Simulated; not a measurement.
**Band extrema and thermoelectric coefficients of SiO2 (Quartz high)**

Aim: where do the bands of SiO2 (Quartz high) have their extrema, how heavy are electrons and holes, and what Seebeck coefficient follows?

Method: DFT PBEsol, scalar-relativistic, plane waves, PAW; PAW set soft_1.

Most raw output is cut from this account.

The database entry behind the starting cell is an old determination (1926), so it need not match the best structure at ambient conditions.

### 1. Set-up

Symmetry: P6_222, No. 180, hexagonal system. Conventional cell: a = 5.013 Å, b = 5.013 Å, c = 5.470 Å, α = 90.00°, β = 90.00°, γ = 120.00°. Nearest to Si lie 4 O at 1.62 Å. Nearest to O lie 2 Si at 1.62 Å. Farther neighbours and most contacts between anions are not listed.

Structure file:

```cif
data_structure
_symmetry_space_group_name_H-M 'P 1'
_symmetry_Int_Tables_number 1
_cell_length_a 5.0130
_cell_length_b 5.0130
_cell_length_c 5.4700
_cell_angle_alpha 90.000
_cell_angle_beta 90.000
_cell_angle_gamma 120.000
_cell_volume 119.05
loop_
_atom_site_label
_atom_site_type_symbol
_atom_site_fract_x
_atom_site_fract_y
_atom_site_fract_z
_atom_site_occupancy
Si1 Si 0.50000 0.50000 0.33333 1
Si2 Si 0.00000 0.50000 0.66667 1
Si3 Si 0.50000 0.00000 0.00000 1
O4 O 0.19700 0.80300 0.83333 1
O5 O 0.39400 0.19700 0.16667 1
O6 O 0.19700 0.39400 0.50000 1
O7 O 0.80300 0.19700 0.83333 1
O8 O 0.60600 0.80300 0.16667 1
O9 O 0.80300 0.60600 0.50000 1
```

### 2. A first look on a coarse mesh

A coarse mesh with broad smearing shows cheaply whether there is a gap and how far the cell is from rest. The later settings follow from it.

Contents of input.yaml:

```yaml
crystal:
  lattice:
    - [5.013, 0.0, 0.0]
    - [-2.5065, 4.3413853492, 0.0]
    - [0.0, 0.0, 5.47]
  atoms:
    - { symbol: Si, position: [0.5, 0.5, 0.3333333333] }
    - { symbol: Si, position: [0.0, 0.5, 0.6666666667] }
    - { symbol: Si, position: [0.5, 0.0, 0.0] }
    - { symbol: O, position: [0.197, 0.803, 0.8333333333] }
    - { symbol: O, position: [0.394, 0.197, 0.1666666667] }
    - { symbol: O, position: [0.197, 0.394, 0.5] }
    - { symbol: O, position: [0.803, 0.197, 0.8333333333] }
    - { symbol: O, position: [0.606, 0.803, 0.1666666667] }
    - { symbol: O, position: [0.803, 0.606, 0.5] }
kpoints:
  mp_grid: { grid: [6, 6, 4] }
hamiltonian:
  xc: pbesol
  pseudopotentials: { kind: paw, paw: { folder: soft_1 }, xc_functional: pbe }
scf:
  occupations: { method: gaussian, width: 0.1 }
output:
  forces: true
  stress: true
  eigenvalues: true
basis:
  ecutwfc: 600.0
```

On the command line:

```console
$ dft run input.yaml --threads 8 --pin off --max-ram 16384MiB --backend cpu --events-out ev --progress --plain --runs-dir out
```

It took 1.8 s on 8 threads of Arm Neoverse V2, shared host; peak memory 0.58 GiB; 12 s of CPU time.

A gap read on the k-mesh alone can miss the band edges.

This step gave:

* free energy: -5239.6127 eV
* pressure: 2.058 GPa
* energy per atom: -582.1792 eV
* volume per atom: 13.23 Å³/atom
* VBM k: 0, 0, -0.5
* CBM k: 0, 0, 0
* gap on the ground-state mesh: 5.498 eV
* direct gap on the ground-state mesh: 5.608 eV

Force by atom:

```csv
atom,x (eV/Å),y (eV/Å),z (eV/Å),size
Si1,0.000,0.000,0.000,0.000
Si2,0.000,0.000,0.000,0.000
Si3,0.000,0.000,0.000,0.000
O4,0.605,-0.349,0.000,0.699
O5,0.605,0.349,0.000,0.699
O6,0.000,0.699,0.000,0.699
O7,-0.605,0.349,0.000,0.699
O8,-0.605,-0.349,0.000,0.699
O9,0.000,-0.699,0.000,0.699
```

The cell starts compressed (2.1 GPa), and the mesh shows a gap of 5.50 eV.

### 3. Rough relaxation

The start is far from rest, so a rough relaxation on the coarse mesh comes first.

Edit input.yaml of step 2 so:

```diff
@@ -28 +28,6 @@
   ecutwfc: 600.0
+relax:
+  adjacent_minimum: "off"
+  f_tol: 0.05
+  max_steps: 80
+  cell: { stress_tol: 0.5 }
```

It took 9 s on 8 threads; peak memory 0.65 GiB; 66 s of CPU time.

The steps of the relaxation:

```csv
step,energy less that of the first step (eV),largest force component (eV/Å),pressure (GPa),volume (Å³)
1,0.0000,0.6988,2.06,119.05
2,-0.0746,0.6181,0.67,120.56
3,-0.2232,0.0791,-0.41,124.25
4,-0.2250,0.0000,0.06,124.24
5*,-0.2259,0.0001,0.06,124.24
```

Relaxation steps marked * repeat the geometry before them on a plane-wave basis chosen anew for their cell, so energy and pressure can jump there.

The run keeps the 12 symmetry operations that it works with, so distortions that break them were not tested.

```csv
"conventional cell, symmetrised",before,after,change
a (Å),5.013,5.080,+1.3 %
b (Å),5.013,5.080,+1.3 %
c (Å),5.470,5.558,+1.6 %
volume (Å³/atom),13.23,13.80,+4.4 %
```

The atoms that moved most (Å, as changes of fractional coordinates times the final cell):

```csv
atom,dx,dy,dz,length
O7,-0.081,0.047,0.000,0.094
O4,0.081,-0.047,0.000,0.094
O5,0.081,0.047,0.000,0.094
O8,-0.081,-0.047,0.000,0.094
O6,0.000,0.094,0.000,0.094
O9,0.000,-0.094,0.000,0.094
```

This step gave:

- free energy: -5239.8385 eV
- pressure: 0.06164 GPa
- energy per atom: -582.2043 eV
- volume per atom: 13.80 Å³/atom
- VBM k: 0, -0.5, 0
- gap on the ground-state mesh: 5.555 eV
- direct gap on the ground-state mesh: 5.735 eV

The relaxation ends with a largest force component of 1.2e-4 eV/Å and a pressure of 0.06 GPa.

### 4. Relaxation

Band edges move by tens of meV for each per cent of volume, so cell and ions are relaxed before anything is read from the bands.

Contents of input.yaml:

```yaml
crystal:
  lattice:
    - [5.0802896752, 0.0, 0.0]
    - [-2.5401448376, 4.3996599173, 0.0]
    - [0.0, 0.0, 5.5583647383]
  atoms:
    - { symbol: Si, position: [0.5, 0.5, 0.3333333333] }
    - { symbol: Si, position: [0.0, 0.5, 0.6666666667] }
    - { symbol: Si, position: [0.5, 0.0, 0.0] }
    - { symbol: O, position: [0.2076918091, 0.7923081909, 0.8333333333] }
    - { symbol: O, position: [0.4153836181, 0.2076918091, 0.1666666667] }
    - { symbol: O, position: [0.2076918091, 0.4153836181, 0.5] }
    - { symbol: O, position: [0.7923081909, 0.2076918091, 0.8333333333] }
    - { symbol: O, position: [0.5846163819, 0.7923081909, 0.1666666667] }
    - { symbol: O, position: [0.7923081909, 0.5846163819, 0.5] }
kpoints:
  mp_grid: { grid: [6, 6, 4] }
hamiltonian:
  xc: pbesol
  pseudopotentials: { kind: paw, paw: { folder: soft_1 }, xc_functional: pbe }
scf:
  occupations: { method: gaussian, width: 0.02 }
output:
  forces: true
  stress: true
  eigenvalues: true
  write_density: true
  write_potential: true
  elf: true
  volumetric_format: npy
basis:
  ecutwfc: 600.0
relax:
  adjacent_minimum: "off"
  f_tol: 0.005
  max_steps: 80
  cell: { stress_tol: 0.05 }
```

It took 5.9 s on 8 threads; peak memory 0.66 GiB; 43 s of CPU time.

Little changed from the start: no atom moved by 0.005 Å and no cell edge by 0.1 %.

Numbers from this step:

```
pressure                            : 0.03206 GPa
volume per atom                     : 13.81 Å³/atom
gap on the ground-state mesh        : 5.554 eV
direct gap on the ground-state mesh : 5.734 eV
```

Valence density in the ac plane at fractional y = 0.208, with atoms of O within 0.2 Å of it. It is the smooth field of the valence electrons, not physical close to the nuclei.

Ten steps, logarithmic in the rise over the least value, from '_' (0.0 e/Å³) to '@' (7.1 e/Å³), each cell a mean:
```
..______..::::----++****++--
::__________..::==**%%@@%%++
::____________..--**@@@@%%++
::____________..::++##%%##==
......__________..--==++==--
::::::..__________..::::::::
------::..____________....::
------::..________________..
::--::::........__________..
......::::----::..__________
____..::++****++--..________
____..--**@@@@##==::________
____..==##@@@@##++::..______
____..--++%%%%**==--::....__
______..--==++==--------::..
```
Columns run along a (5.1 Å), rows up along c (5.6 Å). Atoms in or near the plane, at fractional coordinates: O at (0.42, 0.17), O at (0.79, 0.83).

ELF in the ac plane at fractional y = 0.208, with atoms of O within 0.2 Å of it. It is the smooth field of the valence electrons, not physical close to the nuclei.

Ten even steps from '_' (0.00) to '@' (0.82), each cell a mean:
```
==____..::====::--%%@@@@@@%%
**..________..::**@@%%##@@@@
++____________::**@@##++@@@@
::____________..++%%@@@@@@##
__..::..________::++%%%%##--
::++**==..________..--==::..
**%%%%**::________________::
%%@@%%++::______________..==
####++::....::..__________--
----....--**##++::________..
______--##@@@@%%++..________
____::##@@%%##@@##--________
____--%%@@##++@@%%==..______
____--##@@@@@@@@##--::::..__
..____==##@@@@##----**##**==
```
Columns run along a (5.1 Å), rows up along c (5.6 Å). Atoms in or near the plane, at fractional coordinates: O at (0.42, 0.17), O at (0.79, 0.83).

Electrostatic potential energy in the ac plane at fractional y = 0.208, with atoms of O within 0.2 Å of it. With pseudopotentials it is smooth inside the atoms' cores, unlike the true potential.

Values in eV, 15 rows by 14 columns, each cell a mean:
```
  9  10   9   9   8   7   3  -2  -5  -4 -10 -13  -1   8
  9   9   9   9   9   7   5   2   1 -10 -31 -33 -24   3
  8   9   9   9   9   8   7   6   5 -11 -32 -34 -29   0
  8   9   9   9   9   9   8   8   7   1 -19 -26 -15   4
  7   9   9   9   9   9   9   8   8   7   3   0   2   5
  7   8   9   9   9   9   8   8   8   7   6   5   5   6
  8   8   8   9   8   8   8   8   8   8   7   6   6   7
  8   8   8   8   7   7   7   7   8   8   8   7   8   8
  9   9   8   7   6   5   6   7   8   8   8   8   9   9
  9   9   8   7   5   4   5   6   8   8   8   9   9   9
  9   9   8   6   1 -11 -13   1   7   8   8   9   9   9
  9   9   9   6 -12 -32 -33 -18   4   6   7   8   9   9
  9   9   9   6 -16 -34 -34 -25   0   3   5   7   8   9
  9   9   9   8  -3 -23 -28 -13  -3  -1   2   6   8   9
  9  10  10   9   8   3  -1  -3  -7  -5   1   5   7   9
```
Columns run along a (5.1 Å; values clipped at the 3rd and 97th percentile), rows up along c (5.6 Å). Atoms in or near the plane, at fractional coordinates: O at (0.42, 0.17), O at (0.79, 0.83).

### 5. Tighter thresholds

The runs that follow take small differences, which need a base closer to rest than an ordinary relaxation gives.

input.yaml, the sections that differ from step 4:

```yaml
crystal:
  lattice:
    - [5.0805298603, 0.0, 0.0]
    - [-2.5402649301, 4.3998679237, 0.0]
    - [0.0, 0.0, 5.5588577007]
  atoms:
    - { symbol: Si, position: [0.5, 0.5, 0.3333333333] }
    - { symbol: Si, position: [0.0, 0.5, 0.6666666667] }
    - { symbol: Si, position: [0.5, 0.0, 0.0] }
    - { symbol: O, position: [0.2076982068, 0.7923017932, 0.8333333333] }
    - { symbol: O, position: [0.4153964136, 0.2076982068, 0.1666666667] }
    - { symbol: O, position: [0.2076982068, 0.4153964136, 0.5] }
    - { symbol: O, position: [0.7923017932, 0.2076982068, 0.8333333333] }
    - { symbol: O, position: [0.5846035864, 0.7923017932, 0.1666666667] }
    - { symbol: O, position: [0.7923017932, 0.5846035864, 0.5] }
scf:
  occupations: { method: fixed }
relax:
  adjacent_minimum: "off"
  f_tol: 0.001
  max_steps: 60
  cell: { stress_tol: 0.01 }
# kpoints, hamiltonian, output, basis: as in step 4
```

Run time: 12 s. Hardware: 8 threads; peak memory 0.67 GiB.

Little changed from the start: no atom moved by 0.005 Å and no cell edge by 0.1 %.

This step gave:

- pressure: -2.25e-4 GPa
- gap on the ground-state mesh: 5.553 eV
- direct gap on the ground-state mesh: 5.733 eV

Valence density in the ac plane at fractional y = 0.208, with atoms of O within 0.2 Å of it. It is the smooth field of the valence electrons, not physical close to the nuclei.

Ten steps, logarithmic in the rise over the least value, from '0' (0.0 e/Å³) to '9' (7.1 e/Å³), each cell a mean:
```
10001223356653
20000012468985
20000001369985
20000001257874
11100000134543
22210000012222
33321000000111
33321000000001
23221111000001
11122332100000
00125665310000
00136997420000
00147997521000
00135886432110
00013454333321
```
Columns run along a (5.1 Å), rows up along c (5.6 Å). Atoms in or near the plane, at fractional coordinates: O at (0.42, 0.17), O at (0.79, 0.83).

Electrostatic potential energy in the ac plane at fractional y = 0.208, with atoms of O within 0.2 Å of it. With pseudopotentials it is smooth inside the atoms' cores, unlike the true potential.

Values in eV, 15 rows by 14 columns, each cell a mean:
```
  9  10   9   9   8   7   3  -2  -5  -4 -10 -13  -1   8
  9   9   9   9   9   7   5   2   1 -10 -31 -33 -24   3
  8   9   9   9   9   8   7   6   5 -11 -32 -34 -29   0
  8   9   9   9   9   9   8   8   7   1 -19 -26 -15   4
  7   9   9   9   9   9   9   8   8   7   3   0   2   5
  7   8   9   9   9   9   8   8   8   7   6   5   5   6
  8   8   8   9   8   8   8   8   8   8   7   6   6   7
  8   8   8   8   7   7   7   7   8   8   8   7   8   8
  9   9   8   7   6   5   6   7   8   8   8   8   9   9
  9   9   8   7   5   4   5   6   8   8   8   9   9   9
  9   9   8   6   1 -11 -13   1   7   8   8   9   9   9
  9   9   9   6 -12 -32 -33 -18   4   6   7   8   9   9
  9   9   9   6 -16 -34 -34 -25   0   3   5   7   8   9
  9   9   9   8  -3 -23 -28 -13  -3  -1   2   6   8   9
  9  10  10   9   8   3  -1  -3  -7  -5   1   5   7   9
```
Columns run along a (5.1 Å; values clipped at the 3rd and 97th percentile), rows up along c (5.6 Å). Atoms in or near the plane, at fractional coordinates: O at (0.42, 0.17), O at (0.79, 0.83).

ELF in the ac plane at fractional y = 0.208, with atoms of O within 0.2 Å of it. It is the smooth field of the valence electrons, not physical close to the nuclei.

Values, 15 rows by 14 columns, each cell a mean:
```
0.33 0.04 0.01 0.09 0.23 0.34 0.34 0.23 0.32 0.66 0.80 0.81 0.80 0.69
0.50 0.10 0.01 0.01 0.03 0.07 0.09 0.18 0.53 0.78 0.70 0.59 0.79 0.80
0.44 0.08 0.01 0.00 0.01 0.02 0.04 0.18 0.56 0.77 0.62 0.45 0.75 0.79
0.21 0.04 0.02 0.01 0.01 0.01 0.02 0.11 0.42 0.71 0.77 0.76 0.79 0.63
0.08 0.11 0.17 0.11 0.03 0.01 0.01 0.04 0.19 0.47 0.68 0.73 0.61 0.28
0.21 0.43 0.50 0.36 0.12 0.02 0.01 0.01 0.05 0.15 0.30 0.35 0.21 0.10
0.53 0.70 0.69 0.51 0.21 0.04 0.02 0.03 0.03 0.04 0.07 0.08 0.08 0.21
0.66 0.75 0.69 0.46 0.17 0.06 0.04 0.04 0.04 0.04 0.03 0.03 0.10 0.36
0.58 0.63 0.47 0.22 0.10 0.15 0.18 0.10 0.04 0.02 0.01 0.02 0.07 0.32
0.30 0.29 0.16 0.11 0.28 0.54 0.59 0.41 0.17 0.04 0.01 0.01 0.02 0.12
0.06 0.06 0.07 0.30 0.65 0.79 0.79 0.72 0.46 0.15 0.03 0.01 0.01 0.02
0.01 0.02 0.19 0.58 0.79 0.67 0.60 0.78 0.65 0.29 0.07 0.02 0.01 0.00
0.00 0.03 0.30 0.70 0.82 0.58 0.45 0.78 0.70 0.34 0.10 0.04 0.02 0.01
0.01 0.02 0.25 0.64 0.81 0.79 0.76 0.80 0.59 0.25 0.17 0.18 0.14 0.06
0.09 0.01 0.08 0.39 0.64 0.74 0.75 0.61 0.30 0.31 0.52 0.59 0.53 0.35
```
Columns run along a (5.1 Å), rows up along c (5.6 Å). Atoms in or near the plane, at fractional coordinates: O at (0.42, 0.17), O at (0.79, 0.83).

### 6. Bands over the whole zone

A mesh of 12×12×8 points at fixed density shows where the extrema lie and feeds the interpolation.

Contents of input.yaml:

```yaml
crystal:
  lattice:
    - [5.0808409982, 0.0, 0.0]
    - [-2.5404204991, 4.4001373771, 0.0]
    - [0.0, 0.0, 5.5596780396]
  atoms:
    - { symbol: Si, position: [0.5, 0.5, 0.3333333333] }
    - { symbol: Si, position: [0.0, 0.5, 0.6666666667] }
    - { symbol: Si, position: [0.5, 0.0, 0.0] }
    - { symbol: O, position: [0.2077296705, 0.7922703295, 0.8333333333] }
    - { symbol: O, position: [0.415459341, 0.2077296705, 0.1666666667] }
    - { symbol: O, position: [0.2077296705, 0.415459341, 0.5] }
    - { symbol: O, position: [0.7922703295, 0.2077296705, 0.8333333333] }
    - { symbol: O, position: [0.584540659, 0.7922703295, 0.1666666667] }
    - { symbol: O, position: [0.7922703295, 0.584540659, 0.5] }
kpoints:
  mp_grid: { grid: [6, 6, 4] }
  band_path:
    path:
      - [[0.0, 0.0, 0.0], [0.5, 0.0, 0.0], [0.33333333, 0.33333333, 0.0], [0.0, 0.0, 0.0], [0.0, 0.0, 0.5], [0.5, 0.0, 0.5], [0.33333333, 0.33333333, 0.5], [0.0, 0.0, 0.5]]
      - [[0.5, 0.0, 0.5], [0.5, 0.0, 0.0]]
      - [[0.33333333, 0.33333333, 0.5], [0.33333333, 0.33333333, 0.0]]
    npoints: 8
hamiltonian:
  xc: pbesol
  pseudopotentials: { kind: paw, paw: { folder: soft_1 }, xc_functional: pbe }
scf:
  occupations: { method: gaussian, width: 0.01 }
  n_extra_bands: 15
output:
  eigenvalues: true
  boltztrap: { nscf_kmesh: [12, 12, 8] }
basis:
  ecutwfc: 600.0
checkpoint:
  read: start.run
  write: ck
  compress: false
  write_wavefunctions: false
  write_every: 100000
```

Wall time 14 s (8 threads); peak memory 0.86 GiB; 1.9 min of CPU time.

Numbers from this step:

- free energy: -5239.8387 eV

Electronic bands along the path, in eV, zero at the Fermi level of the run; v1 is the highest filled band, c1 the lowest empty one:

```csv
point,v4,v3,v2,v1,c1,c2,c3,c4
Γ,-3.77,-3.23,-3.23,-2.96,2.78,6.04,6.04,6.29
halfway,-3.83,-3.37,-3.12,-2.95,3.58,5.89,6.26,6.50
M,-3.91,-3.75,-3.12,-2.78,4.81,5.65,6.71,6.73
halfway,-4.00,-3.50,-3.13,-2.81,5.04,5.72,6.38,6.59
K,-4.19,-3.25,-3.25,-2.83,5.57,5.57,6.14,6.54
halfway,-3.73,-3.52,-3.06,-2.95,3.82,6.03,6.07,6.69
Γ,-3.77,-3.23,-3.23,-2.96,2.78,6.04,6.04,6.29
halfway,-3.72,-3.26,-2.89,-2.84,3.33,5.74,5.77,6.22
A,-3.92,-3.07,-2.78,-2.78,4.61,4.61,5.55,6.87
halfway,-3.81,-3.27,-3.05,-2.94,5.02,5.15,6.16,6.62
L,-3.68,-3.50,-3.46,-3.11,5.59,6.15,6.38,6.53
halfway,-3.67,-3.56,-3.48,-3.21,5.55,6.32,6.44,6.72
H,-3.67,-3.64,-3.43,-3.43,5.55,6.55,6.55,6.76
halfway,-3.80,-3.32,-3.09,-3.01,5.13,5.32,6.33,6.58
A,-3.92,-3.07,-2.78,-2.78,4.61,4.61,5.55,6.87
jump to L,-3.68,-3.50,-3.46,-3.11,5.59,6.15,6.38,6.53
halfway,-3.94,-3.63,-3.22,-2.93,5.10,5.83,6.47,6.93
M,-3.91,-3.75,-3.12,-2.78,4.81,5.65,6.71,6.73
jump to H,-3.67,-3.64,-3.43,-3.43,5.55,6.55,6.55,6.76
halfway,-3.92,-3.39,-3.32,-3.02,5.62,5.77,6.40,6.79
K,-4.19,-3.25,-3.25,-2.83,5.57,5.57,6.14,6.54
```

On this path the gap is indirect, 5.54 eV, with the valence top between Γ and A and the conduction bottom at Γ. The least direct gap is 5.73 eV.

### 7. Locating the extrema

An extremum need not lie on a mesh point. Small steps around each candidate give slope and curvature, and a Newton step moves towards the true extremum.

input.yaml, the sections that differ from step 6:

```yaml
kpoints:
  mp_grid: { grid: [6, 6, 4] }
output:
  eigenvalues: true
  eigenstates:
    kpoints:
      - [0.0, 0.0, 0.375]
      - [0.048112522, -0.024056261, 0.375]
      - [0.0, 0.041666667, 0.375]
      - [0.0, 0.0, 0.427646823]
      - [0.034020691, 0.012452437, 0.375]
      - [0.034020691, -0.046473128, 0.375]
      - [0.034020691, -0.017010345, 0.412226925]
      - [0.034020691, -0.017010345, 0.337773075]
      - [0.0, 0.029462783, 0.412226925]
      - [0.0, 0.029462783, 0.337773075]
      - [-0.048112522, 0.024056261, 0.375]
      - [0.0, -0.041666667, 0.375]
      - [0.0, 0.0, 0.322353177]
      - [-0.034020691, -0.012452437, 0.375]
      - [-0.034020691, 0.046473128, 0.375]
      - [-0.034020691, 0.017010345, 0.337773075]
      - [-0.034020691, 0.017010345, 0.412226925]
      - [0.0, -0.029462783, 0.337773075]
      - [0.0, -0.029462783, 0.412226925]
# crystal, hamiltonian, scf, basis, checkpoint: as in step 6
```

It took 3.9 s on 8 threads; peak memory 0.63 GiB.

### 8. Locating the extrema

input.yaml, the sections that differ from step 7:

```yaml
output:
  eigenvalues: true
  eigenstates:
    kpoints:
      - [0.0, 0.0, 0.418820213]
      - [0.016037507, -0.008018754, 0.418820213]
      - [0.0, 0.013888889, 0.418820213]
      - [0.0, 0.0, 0.436369154]
      - [0.01134023, 0.004150812, 0.418820213]
      - [0.01134023, -0.015491043, 0.418820213]
      - [0.01134023, -0.005670115, 0.431229188]
      - [0.01134023, -0.005670115, 0.406411238]
      - [0.0, 0.009820928, 0.431229188]
      - [0.0, 0.009820928, 0.406411238]
      - [-0.016037507, 0.008018754, 0.418820213]
      - [0.0, -0.013888889, 0.418820213]
      - [0.0, 0.0, 0.401271273]
      - [-0.01134023, -0.004150812, 0.418820213]
      - [-0.01134023, 0.015491043, 0.418820213]
      - [-0.01134023, 0.005670115, 0.406411238]
      - [-0.01134023, 0.005670115, 0.431229188]
      - [0.0, -0.009820928, 0.406411238]
      - [0.0, -0.009820928, 0.431229188]
# crystal, kpoints, hamiltonian, scf, basis, checkpoint: as in step 7
```

Run time: 3.9 s. Hardware: 8 threads; peak memory 0.64 GiB.

(Part 1 of 2 ends here.)

[Launcher and loader lines and one remark on files are left out of these logs.]

[Logs are printed without paths, hosts, clocks, repeated set-up lines and the standing remarks that a program may print on its own settings, such as how far it seeks lower states.]

[Hosts, paths, dates, database ids (printed as entryN), source tags and the programs' standing remarks are cut or masked in the printed files.]
